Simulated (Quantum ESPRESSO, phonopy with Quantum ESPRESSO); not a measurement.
# ZrO2 (Fm-3m): a volume series of phonon spectra, part 7 of 8

Wanted: mode Grüneisen parameters of ZrO2 and a free-energy fit over volumes.

Quantum ESPRESSO 7.5; DFT LDA, scalar-relativistic, plane waves, GBRV ultrasoft pseudopotentials.

So far. Step 13 (Ground state at this cell, V/V0 0.985): The run ends at a pressure of 4.26 GPa. Step 14 (Zone-centre response): The Born charges sum to zero within 0.0039 e; the rest is removed before use. Acoustic frequencies in this log differ from zero by the error of the sum rule, which ph.x does not impose.

The database entry behind the starting cell differs from later determinations by our own check (about 0.5 % short), so it need not match the best structure at ambient conditions.

**15. Forces on a displaced cell**

One atom (for the harmonic constants) or a pair of atoms (for the cubic ones) is moved by a few hundredths of an ångström; the forces on all atoms give a column of force constants. The threshold is tight because the forces are small.

System of this step: ZrO2. The structure is orthorhombic, space group Imm2 (No. 44). Conventional cell: a = 7.075 Å, b = 10.006 Å, c = 7.075 Å, α = 90.00°, β = 90.00°, γ = 90.00°. Nearest to Zr lie 8 O at 2.15 to 2.18 Å. Nearest to Zr lie 8 O at 2.17 Å. Zr has 8 O at 2.17 Å nearest. Nearest to O lie 4 Zr at 2.15 to 2.17 Å. Farther neighbours and most contacts between anions are not listed.

disp-00001.in reads:

```
&CONTROL
  calculation = 'scf'
  prefix      = 'x'
  outdir      = './tmp'
  pseudo_dir  = './pseudo'
  tprnfor     = .true.
  disk_io     = 'none'
/
&SYSTEM
  ibrav       = 0
  nat         = 24
  ntyp        = 2
  ecutwfc     = 45.0
  ecutrho     = 270.0
  occupations = 'fixed'
  nbnd        = 98
/
&ELECTRONS
  conv_thr         = 1.0d-11
  mixing_beta      = 0.7
  electron_maxstep = 100
/
ATOMIC_SPECIES
 Zr     91.2240  Zr.upf
 O      15.9990  O.upf
CELL_PARAMETERS angstrom
     0.000000000    5.002966209    5.002966209
     5.002966209    0.000000000    5.002966209
     5.002966209    5.002966209    0.000000000
ATOMIC_POSITIONS crystal
 Zr     0.002826750   0.000000000   0.000000000
 Zr     0.500000000   0.000000000   0.000000000
 Zr     0.000000000   0.500000000   0.000000000
 Zr     0.500000000   0.500000000   0.000000000
 Zr     0.000000000   0.000000000   0.500000000
 Zr     0.500000000   0.000000000   0.500000000
 Zr     0.000000000   0.500000000   0.500000000
 Zr     0.500000000   0.500000000   0.500000000
 O      0.125000000   0.125000000   0.125000000
 O      0.625000000   0.125000000   0.125000000
 O      0.125000000   0.625000000   0.125000000
 O      0.625000000   0.625000000   0.125000000
 O      0.125000000   0.125000000   0.625000000
 O      0.625000000   0.125000000   0.625000000
 O      0.125000000   0.625000000   0.625000000
 O      0.625000000   0.625000000   0.625000000
 O      0.375000000   0.375000000   0.375000000
 O      0.875000000   0.375000000   0.375000000
 O      0.375000000   0.875000000   0.375000000
 O      0.875000000   0.875000000   0.375000000
 O      0.375000000   0.375000000   0.875000000
 O      0.875000000   0.375000000   0.875000000
 O      0.375000000   0.875000000   0.875000000
 O      0.875000000   0.875000000   0.875000000
K_POINTS automatic
 3 3 3 0 0 0
```

Run with:

```console
$ OMP_NUM_THREADS=1 mpirun -n 4 pw.x -nk 4 -in disp-00001.in > disp-00001.out
```

What it wrote:

```text
[banner, memory and clock lines left out]
Program PWSCF v.7.5

     Message from routine setup:
     using ibrav=0 with symmetry is DISCOURAGED, use correct ibrav instead

     G-vector sticks info

     bravais-lattice index     =            0
     lattice parameter (alat)  =      13.3703  a.u.
     unit-cell volume          =    1690.0880 (a.u.)^3
     number of atoms/cell      =           24
     number of atomic types    =            2
     number of electrons       =       192.00
[...]
atom    1 type  1   force =     0.00000000   -0.00900944   -0.00900944
     atom    2 type  1   force =     0.00000000    0.00513651    0.00513651
     atom    3 type  1   force =     0.00251888   -0.00254487    0.00261650
[...]
atom   23 type  2   force =     0.00010686    0.00072594    0.00072594
     atom   24 type  2   force =    -0.00028973    0.00052176    0.00052176

     Total force =     0.017504     Total SCF correction =     0.000004
     Message from routine punch:
     Nothing written, as per user request (disk_io='none')
[key lines of the parts left out:]
!    total energy              =   -1314.86948720 Ry
convergence has been achieved in  17 iterations
```

The job ended after 94 s (4 MPI ranks of Arm Neoverse V2, shared host; 6.3 min of CPU time).

**16. Lattice dynamics at this volume, V/V0 0.985**

This step: DFT LDA, scalar-relativistic, plane waves, GBRV ultrasoft pseudopotentials (phonopy with Quantum ESPRESSO 4.10.0 / 7.5).

Elapsed: 2.3 min, on 8 threads; 15 min of CPU time.

The lowest frequency on the path is -178 cm⁻¹, so the cell is unstable here and gives no valid free energy. The highest zone-centre mode (no LO–TO term) moved by +2.3 % for a volume change of -1.5 %.

The time given is that of the 2 pw.x runs on displaced cells behind this step.

**17. Self-consistent run, V/V0 1.03**

A tight ground state at this cell gives the energy of this member; its pressure is the stress at this cutoff, which can carry an offset from the finite basis.

This step: DFT LDA, scalar-relativistic, plane waves, GBRV ultrasoft pseudopotentials (Quantum ESPRESSO 7.5).

System of this step: ZrO2. The structure is cubic, space group Fm-3m (No. 225). Conventional cell: a = 5.078 Å, b = 5.078 Å, c = 5.078 Å, α = 90.00°, β = 90.00°, γ = 90.00°. Nearest to Zr lie 8 O at 2.20 Å. Nearest to O lie 4 Zr at 2.20 Å. Farther neighbours and most contacts between anions are not listed.

scf.in reads:

```
&CONTROL
  calculation = 'scf'
  prefix      = 'x'
  outdir      = './tmp'
  pseudo_dir  = './pseudo'
  tprnfor     = .true.
  tstress     = .true.
/
&SYSTEM
  ibrav       = 0
  nat         = 3
  ntyp        = 2
  ecutwfc     = 45.0
  ecutrho     = 270.0
  occupations = 'fixed'
  nbnd        = 14
/
&ELECTRONS
  conv_thr         = 1.0d-12
  mixing_beta      = 0.7
  electron_maxstep = 100
/
ATOMIC_SPECIES
 Zr     91.2240  Zr.upf
 O      15.9990  O.upf
CELL_PARAMETERS angstrom
     0.000000000    2.539010939    2.539010939
     2.539010939    0.000000000    2.539010939
     2.539010939    2.539010939    0.000000000
ATOMIC_POSITIONS crystal
 Zr     0.000000000   0.000000000   0.000000000
 O      0.250000000   0.250000000   0.250000000
 O      0.750000000   0.750000000   0.750000000
K_POINTS automatic
 6 6 6 0 0 0
```

Run with:

```console
$ OMP_NUM_THREADS=1 mpirun -n 8 pw.x -nk 8 -in scf.in > scf.out
```

What it wrote:

```text
[banner, memory and clock lines left out]
Program PWSCF v.7.5

     Message from routine setup:
     using ibrav=0 with symmetry is DISCOURAGED, use correct ibrav instead

     G-vector sticks info

     bravais-lattice index     =            0
     lattice parameter (alat)  =       6.7854  a.u.
     unit-cell volume          =     220.9125 (a.u.)^3
     number of atoms/cell      =            3
     number of atomic types    =            2
     number of electrons       =        24.00
[...]
atom    3 type  2   force =     0.00000000   -0.00000000   -0.00000000

     Total force =     0.000000     Total SCF correction =     0.000000

     Computing stress (Cartesian axis) and pressure

     negative rho (up, down):  6.478E-02 0.000E+00
          total   stress  (Ry/bohr**3)                   (kbar)     P=      -74.89
[...]
-0.00000000  -0.00050906  -0.00000000           -0.00      -74.89       -0.00
  -0.00000000  -0.00000000  -0.00050906           -0.00       -0.00      -74.89

     XML data file, charge density, pseudopotentials, collected wavefunctions
[key lines of the parts left out:]
!    total energy              =    -164.35761641 Ry
convergence has been achieved in  15 iterations
```

The job ended after 1.9 s (8 MPI ranks).

The run ends at a pressure of -7.49 GPa.

**18. Born charges and dielectric tensor**

In a polar crystal the Born charges and ε∞ give the long-range dipole term that a finite supercell misses. They are those of this k-mesh and were not tested on a denser one; where the gap is small they converge slowly, and the LO modes with them.

ph.in reads:

```
phonons
&INPUTPH
  prefix = 'x'
  outdir = './tmp'
  fildyn = 'x.dyn'
  tr2_ph = 1.0d-18
  epsil  = .true.
/
0.000000000 0.000000000 0.000000000
```

scf.in is that of step 17.

Run with:

```console
$ OMP_NUM_THREADS=1 mpirun -n 8 ph.x -nk 8 -in ph.in > ph.out
```

What it wrote:

```text
[banner, memory and clock lines left out]
Program PHONON v.7.5

     ./tmp/x.save/

     IMPORTANT: XC functional enforced from input :
     Exchange-correlation= PZ
                           (   1   1   0   0   0   0   0)
     Any further DFT definition will be discarded
     Please, verify this is what you really want

     G-vector sticks info

     Check: negative core charge=   -0.000004

     negative rho (up, down):  6.478E-02 0.000E+00
     Reading collected, re-writing distributed wavefunctions in ./tmp/

     Number and degeneracy of irreps per q-point
[...]
freq (    1) =      -0.227277 [THz] =      -7.581146 [cm-1]
     freq (    2) =      -0.227277 [THz] =      -7.581146 [cm-1]
     freq (    3) =      -0.227277 [THz] =      -7.581146 [cm-1]
[...]
freq (    8) =      16.666520 [THz] =     555.935252 [cm-1]
     freq (    9) =      16.666520 [THz] =     555.935252 [cm-1]
 **************************************************************************

     Mode symmetry, O_h (m-3m)  point group:

     freq (   1-   3) =         -7.6  [cm-1]   --> T_1u G_15  G_4- I
     freq (   4-   6) =        231.0  [cm-1]   --> T_1u G_15  G_4- I
     freq (   7-   9) =        555.9  [cm-1]   --> T_2g G_25' G_5+ R
```

The job ended after 28 s (8 MPI ranks).

ε∞:

```
5.84 0.00 0.00
0.00 5.84 0.00
0.00 0.00 5.84
```

The Born charges sum to zero within 0.0038 e; the rest is removed before use. Acoustic frequencies in this log differ from zero by the error of the sum rule, which ph.x does not impose.

**19. Forces on a displaced cell**

One atom (for the harmonic constants) or a pair of atoms (for the cubic ones) is moved by a few hundredths of an ångström; the forces on all atoms give a column of force constants. The threshold is tight because the forces are small.

System of this step: ZrO2. The structure is orthorhombic, space group Imm2 (No. 44). The conventional cell has a = 7.181 Å, b = 10.156 Å, c = 7.181 Å, α = 90.00°, β = 90.00°, γ = 90.00°. Nearest to Zr lie 8 O at 2.18 to 2.22 Å. Zr has 8 O at 2.20 Å nearest. Nearest to Zr lie 8 O at 2.20 Å. Nearest to O lie 4 Zr at 2.18 to 2.20 Å. Farther neighbours and most contacts between anions are not listed.

Changes to disp-00001.in since step 15:

```diff
@@ -26,7 +26,7 @@
 CELL_PARAMETERS angstrom
-     0.000000000    5.002966209    5.002966209
-     5.002966209    0.000000000    5.002966209
-     5.002966209    5.002966209    0.000000000
+     0.000000000    5.078021878    5.078021878
+     5.078021878    0.000000000    5.078021878
+     5.078021878    5.078021878    0.000000000
 ATOMIC_POSITIONS crystal
- Zr     0.002826750   0.000000000   0.000000000
+ Zr     0.002784969   0.000000000   0.000000000
  Zr     0.500000000   0.000000000   0.000000000
```

Run with:

```console
$ OMP_NUM_THREADS=1 mpirun -n 4 pw.x -nk 4 -in disp-00001.in > disp-00001.out
```

What it wrote:

```text
[banner, memory and clock lines left out]
Program PWSCF v.7.5

     Message from routine setup:
     using ibrav=0 with symmetry is DISCOURAGED, use correct ibrav instead

     G-vector sticks info

     bravais-lattice index     =            0
     lattice parameter (alat)  =      13.5709  a.u.
     unit-cell volume          =    1767.3001 (a.u.)^3
     number of atoms/cell      =           24
     number of atomic types    =            2
     number of electrons       =       192.00
[...]
atom    1 type  1   force =    -0.00000000   -0.00739501   -0.00739501
     atom    2 type  1   force =    -0.00000000    0.00482731    0.00482731
     atom    3 type  1   force =     0.00236364   -0.00242183    0.00246293
[...]
atom   23 type  2   force =     0.00050162    0.00035361    0.00035361
     atom   24 type  2   force =    -0.00065066    0.00017725    0.00017725

     Total force =     0.015400     Total SCF correction =     0.000004
     Message from routine punch:
     Nothing written, as per user request (disk_io='none')
[key lines of the parts left out:]
!    total energy              =   -1314.86073624 Ry
convergence has been achieved in  18 iterations
```

It took 1.7 min on 4 MPI ranks; 6.7 min of CPU time.

**20. Lattice dynamics at this volume, V/V0 1.03**

This step: DFT LDA, scalar-relativistic, plane waves, GBRV ultrasoft pseudopotentials (phonopy with Quantum ESPRESSO 4.10.0 / 7.5).

Run time: 2.5 min. Hardware: 8 threads.

The lowest frequency on the path is -213 cm⁻¹, so the cell is unstable here and gives no valid free energy. The highest zone-centre mode (no LO–TO term) moved by -4.4 % for a volume change of +3.0 %.

The time given is that of the 2 pw.x runs on displaced cells behind this step.

**21. Ground state at this cell, V/V0 0.97**

A tight ground state at this cell gives the energy of this member; its pressure is the stress at this cutoff, which can carry an offset from the finite basis.

This step: DFT LDA, scalar-relativistic, plane waves, GBRV ultrasoft pseudopotentials (Quantum ESPRESSO 7.5).

System of this step: ZrO2. The structure is cubic, space group Fm-3m (No. 225). The conventional cell has a = 4.977 Å, b = 4.977 Å, c = 4.977 Å, α = 90.00°, β = 90.00°, γ = 90.00°. Nearest to Zr lie 8 O at 2.16 Å. Nearest to O lie 4 Zr at 2.16 Å. Farther neighbours and most contacts between anions are not listed.

Changes to scf.in since step 18:

```diff
@@ -26,5 +26,5 @@
 CELL_PARAMETERS angstrom
-     0.000000000    2.539010939    2.539010939
-     2.539010939    0.000000000    2.539010939
-     2.539010939    2.539010939    0.000000000
+     0.000000000    2.488720214    2.488720214
+     2.488720214    0.000000000    2.488720214
+     2.488720214    2.488720214    0.000000000
 ATOMIC_POSITIONS crystal
```

Run with:

```console
$ OMP_NUM_THREADS=1 mpirun -n 8 pw.x -nk 8 -in scf.in > scf.out
```

What it wrote:

```text
[banner, memory and clock lines left out]
Program PWSCF v.7.5

     Message from routine setup:
     using ibrav=0 with symmetry is DISCOURAGED, use correct ibrav instead

     G-vector sticks info

     bravais-lattice index     =            0
     lattice parameter (alat)  =       6.6510  a.u.
     unit-cell volume          =     208.0438 (a.u.)^3
     number of atoms/cell      =            3
     number of atomic types    =            2
     number of electrons       =        24.00
[...]
atom    3 type  2   force =     0.00000000    0.00000000    0.00000000

     Total force =     0.000000     Total SCF correction =     0.000000

     Computing stress (Cartesian axis) and pressure

     negative rho (up, down):  6.422E-02 0.000E+00
          total   stress  (Ry/bohr**3)                   (kbar)     P=       88.27
[...]
0.00000000   0.00060005   0.00000000            0.00       88.27        0.00
   0.00000000   0.00000000   0.00060005            0.00        0.00       88.27

     XML data file, charge density, pseudopotentials, collected wavefunctions
[key lines of the parts left out:]
!    total energy              =    -164.35725102 Ry
convergence has been achieved in  16 iterations
```

Elapsed: 2.1 s, on 8 MPI ranks.

The run ends at a pressure of 8.83 GPa.

**22. Born charges and dielectric tensor**

In a polar crystal the Born charges and ε∞ give the long-range dipole term that a finite supercell misses. They are those of this k-mesh and were not tested on a denser one; where the gap is small they converge slowly, and the LO modes with them.

ph.in is that of step 18.

scf.in is that of step 21.

Run with:

```console
$ OMP_NUM_THREADS=1 mpirun -n 8 ph.x -nk 8 -in ph.in > ph.out
```

What it wrote:

```text
[banner, memory and clock lines left out]
Program PHONON v.7.5

     ./tmp/x.save/

     IMPORTANT: XC functional enforced from input :
     Exchange-correlation= PZ
                           (   1   1   0   0   0   0   0)
     Any further DFT definition will be discarded
     Please, verify this is what you really want

     G-vector sticks info

     Check: negative core charge=   -0.000003

     negative rho (up, down):  6.422E-02 0.000E+00
     Reading collected, re-writing distributed wavefunctions in ./tmp/

     Number and degeneracy of irreps per q-point
[...]
freq (    1) =      -0.192344 [THz] =      -6.415901 [cm-1]
     freq (    2) =      -0.192344 [THz] =      -6.415901 [cm-1]
     freq (    3) =      -0.192344 [THz] =      -6.415901 [cm-1]
[...]
freq (    8) =      18.261413 [THz] =     609.135167 [cm-1]
     freq (    9) =      18.261413 [THz] =     609.135167 [cm-1]
 **************************************************************************

     Mode symmetry, O_h (m-3m)  point group:

     freq (   1-   3) =         -6.4  [cm-1]   --> T_1u G_15  G_4- I
     freq (   4-   6) =        298.3  [cm-1]   --> T_1u G_15  G_4- I
     freq (   7-   9) =        609.1  [cm-1]   --> T_2g G_25' G_5+ R
```

The job ended after 27 s (8 MPI ranks; 3.6 min of CPU time).

The Born charges sum to zero within 0.0040 e; the rest is removed before use. Acoustic frequencies in this log differ from zero by the error of the sum rule, which ph.x does not impose.

**23. A displaced supercell**

One atom (for the harmonic constants) or a pair of atoms (for the cubic ones) is moved by a few hundredths of an ångström; the forces on all atoms give a column of force constants. The threshold is tight because the forces are small.

System of this step: ZrO2. Symmetry: Imm2, No. 44, orthorhombic system. Conventional cell: a = 7.039 Å, b = 9.955 Å, c = 7.039 Å, α = 90.00°, β = 90.00°, γ = 90.00°. Nearest to Zr lie 8 O at 2.14 to 2.17 Å. Zr has 8 O at 2.16 Å nearest. Nearest to Zr lie 8 O at 2.16 Å. Nearest to O lie 4 Zr at 2.14 to 2.16 Å. Farther neighbours and most contacts between anions are not listed.

Changes to disp-00001.in since step 19:

```diff
@@ -26,7 +26,7 @@
 CELL_PARAMETERS angstrom
-     0.000000000    5.078021878    5.078021878
-     5.078021878    0.000000000    5.078021878
-     5.078021878    5.078021878    0.000000000
+     0.000000000    4.977440427    4.977440427
+     4.977440427    0.000000000    4.977440427
+     4.977440427    4.977440427    0.000000000
 ATOMIC_POSITIONS crystal
- Zr     0.002784969   0.000000000   0.000000000
+ Zr     0.002841247   0.000000000   0.000000000
  Zr     0.500000000   0.000000000   0.000000000
```

Run with:

```console
$ OMP_NUM_THREADS=1 mpirun -n 4 pw.x -nk 4 -in disp-00001.in > disp-00001.out
```

What it wrote:

```text
[banner, memory and clock lines left out]
Program PWSCF v.7.5

     Message from routine setup:
     using ibrav=0 with symmetry is DISCOURAGED, use correct ibrav instead

     G-vector sticks info

     bravais-lattice index     =            0
     lattice parameter (alat)  =      13.3021  a.u.
     unit-cell volume          =    1664.3506 (a.u.)^3
     number of atoms/cell      =           24
     number of atomic types    =            2
     number of electrons       =       192.00
[...]
atom    1 type  1   force =     0.00000000   -0.00960751   -0.00960751
     atom    2 type  1   force =     0.00000000    0.00524618    0.00524618
     atom    3 type  1   force =     0.00257406   -0.00258814    0.00267138
[...]
atom   23 type  2   force =    -0.00004189    0.00086485    0.00086485
     atom   24 type  2   force =    -0.00015333    0.00065096    0.00065096

     Total force =     0.018316     Total SCF correction =     0.000008
     Message from routine punch:
     Nothing written, as per user request (disk_io='none')
[key lines of the parts left out:]
!    total energy              =   -1314.85774998 Ry
convergence has been achieved in  17 iterations
```

Wall time 92 s (4 MPI ranks).

**24. Lattice dynamics at this volume, V/V0 0.97**

This step: DFT LDA, scalar-relativistic, plane waves, GBRV ultrasoft pseudopotentials (phonopy with Quantum ESPRESSO 4.10.0 / 7.5).

Run time: 2.3 min. Hardware: 8 threads; 15 min of CPU time.

The lowest frequency on the path is -162 cm⁻¹, so the cell is unstable here and gives no valid free energy. The highest zone-centre mode (no LO–TO term) moved by +4.7 % for a volume change of -3.0 %.

The time given is that of the 2 pw.x runs on displaced cells behind this step.

(Part 7 of 8 ends here.)

[Logs are printed without paths, hosts, clocks, repeated set-up lines and the standing remarks that a program may print on its own settings, such as how far it seeks lower states.]

[Hosts, paths, dates, database ids (printed as entryN), source tags and the programs' standing remarks are cut or masked in the printed files.]

[A step with changed settings may run another functional than the one named; its input shows which.]

[Of the runs on displaced cells, only some may be shown.]
